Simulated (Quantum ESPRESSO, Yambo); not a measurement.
# Excitons of TlBr (Pm-3m): kernels and approximations, part 3 of 3

Wanted: excitons and ε₂ of TlBr (Pm-3m).

Quantum ESPRESSO 7.5 and Yambo 5.3.0; PBE and many-body steps on it, plane waves. Known limits of the many-body steps: not at the basis limit; exchange with frozen shells missing; no spin-orbit coupling; coarse k mesh; bindings not settled in the k mesh.

So far. Step 10 (Finite momentum (q 3)): The lowest state lies at 3.200 eV.

## (12) Window without empty bands

Level of this step: Bethe-Salpeter equation on PBE with a scissors shift, plane waves, norm-conserving pseudopotentials (Yambo).

The input, bse10.in:

```
optics
bss
bse
em1s
dipoles
rim_cut
RandQpts= 1000000
RandGvec= 1 RL
Chimod= "HARTREE"
BSKmod= "SEX"
BSEmod= "resonant"
BSSmod= "d"
BSENGexx= 30 Ry
BSENGBlk= 6 Ry
% BSEQptR
 1 | 1 |
%
% BSEBands
 9 | 10 |
%
% BEnRange
 0 | 6 | eV
%
% BDmRange
 0.1 | 0.1 | eV
%
BEnSteps= 121
% BLongDir
 1 | 0 | 0 |
%
% BndsRnXs
 1 | 76 |
%
NGsBlkXs= 6 Ry
% LongDrXs
 1 | 1 | 1 |
%
% KfnQP_E
 0.969 | 1.0 | 1.0 |
%
WRbsWF
```

Command:

```sh
OMP_NUM_THREADS=1 mpirun -n 4 yambo -F bse10.in -J bse10,bse3_W -C bse10 > bse10.log
```

Log:

```text
 Yambo, version 5.3.0

 [02] CORE Variables Setup
 =========================

  [... cell, symmetries and grids as in the set-up ...]

  [02.05] Energies & Occupations
  ==============================

  [X] === General ===
  [X] Electronic Temperature                        :  0.000000  0.000000 [eV K]
  [X] Bosonic    Temperature                        :  0.000000  0.000000 [eV K]
  [X] Finite Temperature mode                       : no
  [X] El. density                                   :  0.31723E+24 [cm-3]
  [X] Fermi Level                                   :  5.326677 [eV]

  [X] === Gaps and Widths ===
  [X] Conduction Band Min                           :  1.863174 [eV]
  [X] Valence Band Max                              :  0.000000 [eV]
  [X] Filled Bands                                  :  10
  [X] Empty Bands                                   :   11  153
  [X] Direct Gap                                    :  1.863174 [eV]
  [X] Direct Gap localized at k                     :  3
  [X] Indirect Gap                                  :  1.863174 [eV]
  [X] Indirect Gap between kpts                     :  3  3
  [X] Last valence band width                       :  1.915183 [eV]
  [X] 1st conduction band width                     :  5.157283 [eV]

 [03] Transferred momenta grid and indexing
 ==========================================

 IBZ Q-points                                      :  10
 BZ  Q-points                                      :   64

 K/Q-points units:
 rlu = crystal or reduced units; cc = cartesian coordinates; iku = interal k-units

 Q [ 1]         [rlu]:  0.000000  0.000000  0.000000
 Q [ 2]         [rlu]:  0.000000  0.000000  0.250000
 Q [ 3]         [rlu]:  0.000000  0.000000 -0.500000
[...]
Eqp @ K [ 1]
  -13.73319 -10.09813 -10.09813  -9.92127  -9.92127  -9.92127  -4.64955  -1.29766
   -1.29766  -1.29766   7.02046   7.02046   7.22674   7.22674   7.22674  11.14807
   13.47204  13.47204  13.47204  15.35722  15.35722  15.35722  15.94196  15.94196
  Eqp @ K [ 2]
[...]
Eqp @ K [ 3]
[...]
Eqp @ K [ 8]
[...]
Eqp @ K [ 9]
[...]
-1.91518  -1.91518   2.14880   2.14880   2.14880  12.81380  12.81380  12.81380
   16.38183  16.84562  16.84562  17.31474  17.31474  17.31474  20.49524  20.49524

 [06] Dipoles
 ============

  [06.01] Setup: observables and procedures
  =========================================

  [WARNING] [r,Vnl^pseudo] included in position and velocity dipoles.

  [WARNING] In case H contains other non local terms, these are neglected

 [07] Static Dielectric Matrix
 =============================

 [RD./bse3_W//ndb.em1s]----------------------------------------------------------
  Brillouin Zone Q/K grids (IBZ/BZ)                :   10   64   10   64
  RL vectors                                       :   3695 [WF]
  Coulomb cutoff potential                         : none
  Electronic Temperature                           :  0.000000 [K]
  Bosonic    Temperature                           :  0.000000 [K]
  Static diel. fun.  energies                      : Perdew, Burke & Ernzerhof(X)+Perdew, Burke & Ernzerhof(C)
  wavefunctions                                    : Perdew, Burke & Ernzerhof(X)+Perdew, Burke & Ernzerhof(C)
  Global Gauge                                     : length
  X matrix size                                    :  123
  X band range                                     :    1   76
  X e/h energy range                               : -1.000000 -1.000000 [eV]
  X Time ordering                                  : T
  X Hxc Kernel                                     : HARTREE
  X Drude frequency                                :  0.000000  0.000000
  X poles                                          :  100.0000 [o/o]

[ERROR] STOP signal received while in[08.01.01] Transition pre-analysis @q1
[ERROR] The whole BSE has zero dimension !
```

The run stopped with an error.

The program's words: [ERROR] STOP signal received while in[08.01.01] Transition pre-analysis @q1 [ERROR] The whole BSE has zero dimension !

The fault put into this input: window without empty bands.

## (13) The runs together

```csv
run,mesh,transitions,broadening (eV),direct gap (eV),lowest state (eV),binding (eV),mesh cell's term (eV),tallest peak (eV),height
excitons,4×4×4,1536,0.1,2.832,2.505,0.327,0.394,4.55,36.7
levels from G0W0,4×4×4,1152,0.1,2.832,2.506,0.326,0.394,4.60,35.5
triplet (no exchange term),4×4×4,1152,0.1,2.832,2.482,0.350,0.394,-,-
beyond Tamm-Dancoff,4×4×4,1152,0.1,2.832,2.504,0.328,0.394,4.55,34.3
finite momentum (q 2),4×4×4,1152,0.1,-,3.243,-,-,5.10,16.1
finite momentum (q 3),4×4×4,1152,0.1,-,3.200,-,-,5.15,6.11
RPA with local fields (no direct term),4×4×4,1536,0.1,2.832,-,-,-,6.05,18.9
```

## (14) Summary of results

| Quantity | Value |
| --- | --- |
| excitons | lowest state 2.505 eV (not settled in the k mesh) |
| levels from G0W0 | lowest state 2.506 eV (not settled in the k mesh) |
| triplet (no exchange term) | lowest state 2.482 eV (not settled in the k mesh) |
| beyond Tamm-Dancoff | lowest state 2.504 eV (not settled in the k mesh) |
| finite momentum (q 2) | lowest state 3.243 eV (not settled in the k mesh) |
| finite momentum (q 3) | lowest state 3.200 eV (not settled in the k mesh) |
| RPA with local fields (no direct term) | tallest peak 6.0 eV |

On the 4×4×4 mesh the lowest exciton lies at 2.505 eV, 0.327 eV below the direct gap; one cell of the mesh carries a screened Coulomb term of 0.39 eV, so this binding is not shown settled. Levels from G0W0, against «excitons (4×4×4)»: the lowest state stays within 0.01 eV (keys changed: BSEBands, KfnQP_E, BEnRange, BEnSteps and the band window). Triplet (no exchange term), against «excitons (4×4×4)»: the lowest state moves by −0.023 eV (keys changed: BSEBands, BSENGexx, BEnRange, BEnSteps and the band window). Triplets are dark. Beyond Tamm-Dancoff, against «excitons (4×4×4)»: the lowest state stays within 0.01 eV (keys changed: BSEBands, BSEmod, BEnRange, BEnSteps and the band window). Finite momentum (q 2), against «excitons (4×4×4)»: the lowest state moves by +0.738 eV (keys changed: BSEBands, BSEQptR, BEnRange, BEnSteps and the band window). Finite momentum (q 3), against «excitons (4×4×4)»: the lowest state moves by +0.695 eV (keys changed: BSEBands, BSEQptR, BEnRange, BEnSteps and the band window). RPA with local fields (no direct term), against «excitons (4×4×4)»: the tallest peak goes from 4.55 eV to 6.05 eV (keys changed: BSKmod, BSSmod and BSHayTrs). A rigid shift treats all transitions alike. In the G0W0 table the openings from the upper filled bands to the empty bands at the same k run from +0.88 to +1.61 eV (median +1.20), where the shift is +0.97 eV, so peaks stand off by such differences. Lines within a few meV of each other can be one level split by numerical noise, or distinct levels. Screening is static and electronic alone, and only transitions inside the band window count. The 4×4×4 mesh is coarse for this cell, which bears on the long-range parts of exchange and screening. Where an edge is built on 6p states of lead, bismuth or thallium, scalar-relativistic gaps usually stand too wide, by a few tenths to over one eV. The norm-conserving file of at least one element keeps a d shell over frozen s and p shells of the same row. Exchange with those shells is missing from the self-energy, an error of 0.3 to 0.9 eV in cases checked, whose sign depends on which edge lies on those atoms. The many-body steps are scalar-relativistic: spin-orbit coupling is not in them.

[Paths, hosts, dates, memory and timing lines, banners, echoed tables and standing remarks are left out of the program output.]

[Logs are printed without paths, hosts, clocks, repeated set-up lines and the standing remarks that a program may print on its own settings, such as how far it seeks lower states.]

[Runs of the session that timed out or met a known fault of the program may be left out.]

[Hosts, paths, dates, database ids (printed as entryN), source tags and the programs' standing remarks are cut or masked in the printed files.]
